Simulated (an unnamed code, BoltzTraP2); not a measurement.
# NaCl: gap and masses at several levels of theory

Which level of theory is worth its cost for the band edges of NaCl?

Main program and level: unnamed code; DFT PBE, scalar-relativistic, plane waves, PAW, in the first sound run; inputs show where later runs differ.

The database entry behind the starting cell differs from later determinations by our own check (an axis about 0.4 % short against later determinations), so it need not match the best structure at ambient conditions.

## 1. Starting point

The structure is cubic, space group Fm-3m (No. 225). The conventional cell has a = 5.620 Å, b = 5.620 Å, c = 5.620 Å, α = 90.00°, β = 90.00°, γ = 90.00°. Nearest to Na lie 6 Cl at 2.81 Å. Nearest to Cl lie 6 Na at 2.81 Å. Farther neighbours and most contacts between anions are not listed.

## 2. The cell as tabulated

The cell keeps its given size, so that the results do not carry the functional's error in volume. Symmetry or small forces leave the ions in place.

The input, input.yaml:

```yaml
crystal:
  lattice:
    - [0.0, 2.81, 2.81]
    - [2.81, 0.0, 2.81]
    - [2.81, 2.81, 0.0]
  atoms:
    - { symbol: Na, position: [0.0, 0.0, 0.0] }
    - { symbol: Cl, position: [0.5, 0.5, 0.5] }
kpoints:
  mp_grid: { grid: [8, 8, 8] }
hamiltonian:
  xc: pbe
scf:
  occupations: { method: gaussian, width: 0.02 }
output:
  forces: true
  stress: true
  eigenvalues: true
  populations: true
```

The run is started by

```bash
dft run input.yaml --threads 4 --pin off --max-ram 9216MiB --backend cpu --events-out ev --progress --plain --runs-dir out
```

Numbers of over 12 decimals in the logs are rounded to 6 here.

The log of the run:

```text
Engine: dft, aarch64-unknown-linux-gnu
Pseudopotentials: kind: paw
Pseudopotential: Na, paw, valence charge 9, recommended cutoff 420 eV (normal), Na.paw
Pseudopotential: Cl, paw, valence charge 7, recommended cutoff 420 eV (normal), Cl.paw
Functional definition: PBE
  parameter kappa = 0.804
  parameter beta = 0.066725
  exchange = pbe_x(kappa = kappa, mu = beta*pi^2/3)
[...]
k-point 1: bands = [... 4 lower, -11.4457, 0.8126, 1.1450, 1.1450, 6.8351, 11.7129, 12.4212, 12.4212]
  k-point 2: bands = [... 4 lower, -11.3264, 0.0741, 1.0480, 1.0480, 7.8096, 11.1869, 12.5117, 12.5117]
  k-point 28: bands = [... 4 lower, -11.0830, -0.0193, -0.0193, 0.4215, 10.0275, 10.8855, 10.8855, 12.5501]
--- Löwdin populations: 2 sites ---
  site symbol       q [e]
     0     Na      8.3003
     1     Cl      7.6634
  spilling = 0.002270 (of n_electrons = 16.000000)
[key lines of the parts left out:]
SCF converged after 7 iterations
Free energy (F): -2569.549294 eV
Fermi energy:    3.760995 eV
P = ⅓ Tr σ = 1.0441 GPa (10.441 kbar)
```

It took 0.45 s on 4 threads of Arm Neoverse V2, shared host; peak memory 0.29 GiB; 1.3 s of CPU time.

This step gave:

```yaml
free_energy: -2569.5493 eV
pressure: 1.044 GPa
energy_per_atom: -1284.7746 eV
volume_per_atom: 22.19 Å³
vbm_k: 0, 0, 0
cbm_k: 0, 0, 0
gap_on_the_ground_state_mesh: 5.149 eV
direct_gap_on_the_ground_state_mesh: 5.149 eV
```

At this level the gap is 5.15 eV on the k-mesh of the self-consistent run, which can miss the band edges.

## 3. Curvature at the band edges

Central differences along 13 directions give the curvature at each extremum. Two step lengths are used, which the caption names.

input.yaml, the sections that differ from step 2:

```yaml
scf:
  occupations: { method: gaussian, width: 0.01 }
  n_extra_bands: 8
output:
  eigenvalues: true
  eigenstates:
    kpoints:
      - [0.0, 0.0, 0.0]
      - [0.0, 0.003577803, 0.003577803]
      - [0.003577803, 0.0, 0.003577803]
      - [0.003577803, 0.003577803, 0.0]
      - [0.002529889, 0.002529889, 0.005059778]
      - [-0.002529889, 0.002529889, 0.0]
      - [0.002529889, 0.005059778, 0.002529889]
      - [-0.002529889, 0.0, 0.002529889]
      [... 98 more points cut here ...]
checkpoint:
  read: start.run
  write: ck
  compress: false
  write_wavefunctions: false
  write_every: 100000
# crystal, kpoints, hamiltonian: as in step 2
```

The log of the run:

```text
Warning: checkpoint.read: basis.xc_grid differs: saved 2, current 1 (points along each axis for each point of the dense box; where the key is left out runs that use forces, runs that use the stress, dielectric runs by a finite field, finite-displacement phonons, runs of phonons.displacement_patterns under a GGA or a meta-GGA, phonons by method: dfpt, dielectric runs by the response, runs on support functions, runs on [...]
[...]
--- Band table (eV; the first three rows and the last of 29) ---
  k-point 0: bands = [... 4 lower, -11.4939, 1.1864, 1.1864, 1.1864, 6.3353, 12.2295, 12.2295, 12.2295, ... 4 higher]
  k-point 1: bands = [... 4 lower, -11.4458, 0.8125, 1.1449, 1.1449, 6.8351, 11.7129, 12.4212, 12.4212, ... 4 higher]
  k-point 2: bands = [... 4 lower, -11.3266, 0.0740, 1.0479, 1.0479, 7.8095, 11.1868, 12.5118, 12.5118, ... 4 higher]
  k-point 28: bands = [... 4 lower, -11.0832, -0.0194, -0.0194, 0.4214, 10.0276, 10.8854, 10.8854, 12.5502, ... 4 higher]
[key lines of the parts left out:]
SCF converged after 3 iterations
Free energy (F): -2569.549272 eV
Fermi energy:    3.760876 eV
```

Elapsed: 0.93 s, on 4 threads; peak memory 0.27 GiB; 3.1 s of CPU time.

Numbers from this step:

| Item | Value |
| --- | --- |
| gap | 5.149 eV |
| least direct gap at the extrema | 5.149 eV |

Principal masses from central differences at 0.008 and 0.03 1/Å; none where several bands meet, where no mass tensor could be fitted or where the gap at the point is too small for a parabola. Band extrema:

```tsv
band	point	k1	k2	k3	valleys in the zone	degeneracy	E - E_VBM (eV)	direct gap there (eV)	m1 (m_e)	m2 (m_e)	m3 (m_e)	DOS mass of one valley (m_e)	conductivity mass (m_e)	non-parabolicity (1/eV)
conduction	Γ	0	0	0	1	1	5.149	5.149	0.398	0.398	0.398	0.398	0.398	-
valence	Γ	0	0	0	1	3	0	5.149	-	-	-	-	-	-
```

The refined gap is 5.149 eV, within a few meV of the value on the ground-state mesh. The valence top is threefold here, which spin–orbit coupling would split.

## 4. Self-consistent run, LDA

This step: DFT LDA, scalar-relativistic, plane waves, PAW (unnamed code).

input.yaml, the sections that differ from step 3:

```yaml
hamiltonian:
  xc: lda
scf:
  occupations: { method: gaussian, width: 0.01 }
output:
  forces: true
  stress: true
  eigenvalues: true
  populations: true
# crystal, kpoints: as in step 3
# checkpoint: removed
```

The log of the run:

```text
[...]
Crystal: 2 atoms, lattice volume = 44.376 Å³
Basis set: ecut = 420 eV, 893 PW (Γ)
Bands: 12, of which v1, the nominal top of the filled ones, is band 8 counted from 1 (7 counted from 0)
Symmetry: 48 space group operations
[...]
k-points: 29 of 512
[...]
k-point 1: bands = [... 4 lower, -11.6392, 0.5410, 0.8998, 0.8998, 6.1947, 11.1652, 11.9029, 11.9029]
  k-point 2: bands = [... 4 lower, -11.5143, -0.2359, 0.7987, 0.7987, 7.1834, 10.6174, 11.9875, 11.9875]
  k-point 28: bands = [... 4 lower, -11.2591, -0.3236, -0.3236, 0.1376, 9.4472, 10.3147, 10.3147, 11.9436]
--- Löwdin populations: 2 sites ---
  site symbol       q [e]
     0     Na      8.3184
     1     Cl      7.6379
  spilling = 0.002732 (of n_electrons = 16.000000)
[key lines of the parts left out:]
SCF converged after 6 iterations
Free energy (F): -2514.304905 eV
Fermi energy:    3.309239 eV
P = ⅓ Tr σ = -2.2148 GPa (-22.148 kbar)
```

It took 0.44 s on 4 threads; peak memory 0.28 GiB; 1.2 s of CPU time.

Numbers from this step:

```
free energy                         : -2514.3049 eV
pressure                            : -2.215 GPa
energy per atom                     : -1257.1525 eV
gap on the ground-state mesh        : 4.732 eV
direct gap on the ground-state mesh : 4.732 eV
```

Against step 2 (now LDA and smearing width 0.01 eV), the gap on the ground-state mesh goes from 5.15 to 4.73 eV.

## 5. Effective masses, LDA

The geometry of step 3 again, with the functional changed.

input.yaml, the sections that differ from step 4:

```yaml
scf:
  occupations: { method: gaussian, width: 0.01 }
  n_extra_bands: 8
output:
  eigenvalues: true
  eigenstates:
    kpoints:
      - [0.0, 0.0, 0.0]
      - [0.0, 0.003577803, 0.003577803]
      - [0.003577803, 0.0, 0.003577803]
      - [0.003577803, 0.003577803, 0.0]
      - [0.002529889, 0.002529889, 0.005059778]
      - [-0.002529889, 0.002529889, 0.0]
      - [0.002529889, 0.005059778, 0.002529889]
      - [-0.002529889, 0.0, 0.002529889]
      [... 98 more points cut here ...]
checkpoint:
  read: start.run
  write: ck
  compress: false
  write_wavefunctions: false
  write_every: 100000
# crystal, kpoints, hamiltonian: as in step 4
```

Total energies of two functionals don't compare.

The log of the run:

```text
[...]
Crystal: 2 atoms, lattice volume = 44.376 Å³
Basis set: ecut = 420 eV, 893 PW (Γ)
Bands: 16, of which v1, the nominal top of the filled ones, is band 8 counted from 1 (7 counted from 0)
Symmetry: 48 space group operations
[...]
k-points: 29 of 512
[...]
--- Band table (eV; the first three rows and the last of 29) ---
  k-point 0: bands = [... 4 lower, -11.6891, 0.9434, 0.9434, 0.9434, 5.6754, 11.7102, 11.7102, 11.7102, ... 4 higher]
  k-point 1: bands = [... 4 lower, -11.6389, 0.5412, 0.9000, 0.9000, 6.1947, 11.1653, 11.9030, 11.9030, ... 4 higher]
  k-point 2: bands = [... 4 lower, -11.5141, -0.2357, 0.7989, 0.7989, 7.1835, 10.6175, 11.9875, 11.9875, ... 4 higher]
  k-point 28: bands = [... 4 lower, -11.2588, -0.3234, -0.3234, 0.1379, 9.4473, 10.3148, 10.3148, 11.9436, ... 4 higher]
[key lines of the parts left out:]
SCF converged after 3 iterations
Free energy (F): -2514.304905 eV
Fermi energy:    3.309386 eV
```

Elapsed: 0.91 s, on 4 threads; peak memory 0.27 GiB.

Numbers from this step:

```
gap                             : 4.732 eV
least direct gap at the extrema : 4.732 eV
```

Principal masses from central differences at 0.008 and 0.03 1/Å; none where several bands meet, where no mass tensor could be fitted or where the gap at the point is too small for a parabola. Band extrema:

```tsv
band	point	k1	k2	k3	valleys in the zone	degeneracy	E - E_VBM (eV)	direct gap there (eV)	m1 (m_e)	m2 (m_e)	m3 (m_e)	DOS mass of one valley (m_e)	conductivity mass (m_e)	non-parabolicity (1/eV)
conduction	Γ	0	0	0	1	1	4.732	4.732	0.378	0.378	0.378	0.378	0.378	-
valence	Γ	0	0	0	1	3	0	4.732	-	-	-	-	-	-
```

The gap goes from 5.15 eV at the first level to 4.73 eV.

## 6. Self-consistent run, PBEsol

The same cell under PBEsol, so that only the level of theory changes.

This step: DFT PBEsol, scalar-relativistic, plane waves, PAW (unnamed code).

input.yaml, the sections that differ from step 5:

```yaml
hamiltonian:
  xc: pbesol
scf:
  occupations: { method: gaussian, width: 0.01 }
output:
  forces: true
  stress: true
  eigenvalues: true
  populations: true
# crystal, kpoints: as in step 5
# checkpoint: removed
```

The log of the run:

```text
[...]
Crystal: 2 atoms, lattice volume = 44.376 Å³
Basis set: ecut = 420 eV, 893 PW (Γ), exchange–correlation on 54×54×54 points (8 copies of the dense FFT grid, shifted against one another)
Bands: 12, of which v1, the nominal top of the filled ones, is band 8 counted from 1 (7 counted from 0)
Symmetry: 48 space group operations
[...]
k-points: 29 of 512
[...]
k-point 1: bands = [... 4 lower, -11.4869, 0.7425, 1.0867, 1.0867, 6.6118, 11.4965, 12.2293, 12.2293]
  k-point 2: bands = [... 4 lower, -11.3647, -0.0143, 0.9875, 0.9875, 7.5859, 10.9645, 12.3306, 12.3306]
  k-point 28: bands = [... 4 lower, -11.1154, -0.1096, -0.1096, 0.3466, 9.8872, 10.6490, 10.6490, 12.3558]
--- Löwdin populations: 2 sites ---
  site symbol       q [e]
     0     Na      8.3082
     1     Cl      7.6517
  spilling = 0.002506 (of n_electrons = 16.000000)
[key lines of the parts left out:]
SCF converged after 6 iterations
Free energy (F): -2540.286338 eV
Fermi energy:    3.616581 eV
P = ⅓ Tr σ = -0.2422 GPa (-2.422 kbar)
```

Wall time 0.47 s (4 threads); peak memory 0.28 GiB; 1.3 s of CPU time.

Numbers from this step:

* free energy: -2540.2863 eV
* pressure: -0.2422 GPa
* energy per atom: -1270.1432 eV
* gap on the ground-state mesh: 4.975 eV
* direct gap on the ground-state mesh: 4.975 eV

Against step 4 (now PBEsol), the gap on the ground-state mesh goes from 4.73 to 4.97 eV and the pressure goes from -2.21 GPa to -0.242 GPa.

## 7. Curvature at the band edges, PBEsol

Against step 5, at the same geometry, the functional changes.

input.yaml, the sections that differ from step 6:

```yaml
scf:
  occupations: { method: gaussian, width: 0.01 }
  n_extra_bands: 8
output:
  eigenvalues: true
  eigenstates:
    kpoints:
      - [0.0, 0.0, 0.0]
      - [0.0, 0.003577803, 0.003577803]
      - [0.003577803, 0.0, 0.003577803]
      - [0.003577803, 0.003577803, 0.0]
      - [0.002529889, 0.002529889, 0.005059778]
      - [-0.002529889, 0.002529889, 0.0]
      - [0.002529889, 0.005059778, 0.002529889]
      - [-0.002529889, 0.0, 0.002529889]
      [... 98 more points cut here ...]
checkpoint:
  read: start.run
  write: ck
  compress: false
  write_wavefunctions: false
  write_every: 100000
# crystal, kpoints, hamiltonian: as in step 6
```

The log of the run:

```text
[...]
Crystal: 2 atoms, lattice volume = 44.376 Å³
Basis set: ecut = 420 eV, 893 PW (Γ)
Bands: 16, of which v1, the nominal top of the filled ones, is band 8 counted from 1 (7 counted from 0)
Symmetry: 48 space group operations
[...]
k-points: 29 of 512
[...]
--- Band table (eV; the first three rows and the last of 29) ---
  k-point 0: bands = [... 4 lower, -11.5365, 1.1289, 1.1289, 1.1289, 6.1037, 12.0355, 12.0355, 12.0355, ... 4 higher]
  k-point 1: bands = [... 4 lower, -11.4873, 0.7422, 1.0864, 1.0864, 6.6116, 11.4963, 12.2292, 12.2292, ... 4 higher]
  k-point 2: bands = [... 4 lower, -11.3652, -0.0146, 0.9871, 0.9871, 7.5857, 10.9643, 12.3305, 12.3305, ... 4 higher]
  k-point 28: bands = [... 4 lower, -11.1158, -0.1099, -0.1099, 0.3463, 9.8870, 10.6488, 10.6488, 12.3557, ... 4 higher]
[key lines of the parts left out:]
SCF converged after 3 iterations
Free energy (F): -2540.286302 eV
Fermi energy:    3.616302 eV
```

The job ended after 0.93 s (4 threads; peak memory 0.28 GiB).

This step gave:

```
gap                             : 4.975 eV
least direct gap at the extrema : 4.975 eV
```

Principal masses from central differences at 0.008 and 0.03 1/Å; none where several bands meet, where no mass tensor could be fitted or where the gap at the point is too small for a parabola. Band extrema:

```tsv
band	point	k1	k2	k3	valleys in the zone	degeneracy	E - E_VBM (eV)	direct gap there (eV)	m1 (m_e)	m2 (m_e)	m3 (m_e)	DOS mass of one valley (m_e)	conductivity mass (m_e)	non-parabolicity (1/eV)
conduction	Γ	0	0	0	1	1	4.975	4.975	0.389	0.389	0.389	0.389	0.389	-
valence	Γ	0	0	0	1	3	0	4.975	-	-	-	-	-	-
```

The gap goes from 5.15 eV at the first level to 4.97 eV.

## 8. Ground state, r2SCAN

The same cell under r2SCAN, with the cutoff that its files recommend.

This step: DFT r2SCAN, scalar-relativistic, plane waves, PAW (unnamed code).

input.yaml, the sections that differ from step 7:

```yaml
hamiltonian:
  xc: r2scan
scf:
  occupations: { method: gaussian, width: 0.01 }
output:
  forces: true
  stress: true
  eigenvalues: true
  populations: true
# crystal, kpoints: as in step 7
# checkpoint: removed
```

The log of the run:

```text
[...]
Crystal: 2 atoms, lattice volume = 44.376 Å³
Basis set: ecut = 500 eV, 1139 PW (Γ), exchange–correlation on 120×120×120 points (64 copies of the dense FFT grid, shifted against one another)
Bands: 12, of which v1, the nominal top of the filled ones, is band 8 counted from 1 (7 counted from 0)
Symmetry: 48 space group operations
[...]
k-points: 29 of 512
[...]
k-point 1: bands = [... 4 lower, -12.4317, 0.3940, 0.7161, 0.7161, 7.1971, 11.9619, 12.6952, 12.6952]
  k-point 2: bands = [... 4 lower, -12.3098, -0.3445, 0.6160, 0.6160, 8.1570, 11.4734, 12.8319, 12.8319]
  k-point 28: bands = [... 4 lower, -12.0601, -0.4668, -0.4668, -0.0081, 10.4982, 11.1446, 11.1446, 13.0149]
--- Löwdin populations: 2 sites ---
  site symbol       q [e]
     0     Na      8.2879
     1     Cl      7.6763
  spilling = 0.002236 (of n_electrons = 16.000000)
[key lines of the parts left out:]
SCF converged after 6 iterations
Free energy (F): -2576.327398 eV
Fermi energy:    3.730133 eV
P = ⅓ Tr σ = -0.1746 GPa (-1.746 kbar)
```

Wall time 0.91 s (4 threads); peak memory 0.41 GiB.

This step gave:

* free energy: -2576.3274 eV
* pressure: -0.1746 GPa
* energy per atom: -1288.1637 eV
* gap on the ground-state mesh: 5.942 eV
* direct gap on the ground-state mesh: 5.942 eV

Against step 6 (now r2SCAN and cutoff 500 eV), the gap on the ground-state mesh goes from 4.97 to 5.94 eV and the pressure goes from -0.242 GPa to -0.175 GPa. The first move goes the expected way: in the generalised Kohn-Sham scheme the meta-GGA's τ-dependent potential widens gaps.

## 9. Effective masses, r2SCAN

Against step 7, at the same geometry, the functional and the cutoff change.

input.yaml, the sections that differ from step 8:

```yaml
scf:
  occupations: { method: gaussian, width: 0.01 }
  n_extra_bands: 8
output:
  eigenvalues: true
  eigenstates:
    kpoints:
      - [0.0, 0.0, 0.0]
      - [0.0, 0.003577803, 0.003577803]
      - [0.003577803, 0.0, 0.003577803]
      - [0.003577803, 0.003577803, 0.0]
      - [0.002529889, 0.002529889, 0.005059778]
      - [-0.002529889, 0.002529889, 0.0]
      - [0.002529889, 0.005059778, 0.002529889]
      - [-0.002529889, 0.0, 0.002529889]
      [... 98 more points cut here ...]
checkpoint:
  read: start.run
  write: ck
  compress: false
  write_wavefunctions: false
  write_every: 100000
# crystal, kpoints, hamiltonian: as in step 8
```

The cutoff isn't typed and follows the default for these files.

The log of the run:

```text
[...]
Crystal: 2 atoms, lattice volume = 44.376 Å³
Basis set: ecut = 500 eV, 1139 PW (Γ), exchange–correlation on 120×120×120 points (64 copies of the dense FFT grid, shifted against one another)
Bands: 16, of which v1, the nominal top of the filled ones, is band 8 counted from 1 (7 counted from 0)
Symmetry: 48 space group operations
[...]
k-points: 29 of 512
[...]
--- Band table (eV; the first three rows and the last of 29) ---
  k-point 0: bands = [... 4 lower, -12.4806, 0.7590, 0.7590, 0.7590, 6.7014, 12.4916, 12.4916, 12.4916, ... 4 higher]
  k-point 1: bands = [... 4 lower, -12.4315, 0.3941, 0.7162, 0.7162, 7.1972, 11.9619, 12.6953, 12.6953, ... 4 higher]
  k-point 2: bands = [... 4 lower, -12.3097, -0.3444, 0.6161, 0.6161, 8.1571, 11.4735, 12.8320, 12.8320, ... 4 higher]
  k-point 28: bands = [... 4 lower, -12.0600, -0.4667, -0.4667, -0.0080, 10.4982, 11.1447, 11.1447, 13.0149, ... 4 higher]
[key lines of the parts left out:]
SCF converged after 3 iterations
Free energy (F): -2576.327398 eV
Fermi energy:    3.730201 eV
```

Run time: 1.7 s. Hardware: 4 threads; peak memory 0.37 GiB; 6 s of CPU time.

This step gave:

```
gap                             : 5.942 eV
least direct gap at the extrema : 5.942 eV
```

Principal masses from central differences at 0.008 and 0.03 1/Å; none where several bands meet, where no mass tensor could be fitted or where the gap at the point is too small for a parabola. Band extrema:

```tsv
band	point	k1	k2	k3	valleys in the zone	degeneracy	E - E_VBM (eV)	direct gap there (eV)	m1 (m_e)	m2 (m_e)	m3 (m_e)	DOS mass of one valley (m_e)	conductivity mass (m_e)	non-parabolicity (1/eV)
conduction	Γ	0	0	0	1	1	5.942	5.942	0.404	0.404	0.404	0.404	0.404	-
valence	Γ	0	0	0	1	3	0	5.942	-	-	-	-	-	-
```

The gap goes from 5.15 eV at the first level to 5.94 eV.

(Continued in part 2 of 2.)

[Launcher and loader lines and one remark on files are left out of these logs.]

[Logs are printed without paths, hosts, clocks, repeated set-up lines and the standing remarks that a program may print on its own settings, such as how far it seeks lower states.]

[Hosts, paths, dates, database ids (printed as entryN), source tags and the programs' standing remarks are cut or masked in the printed files.]
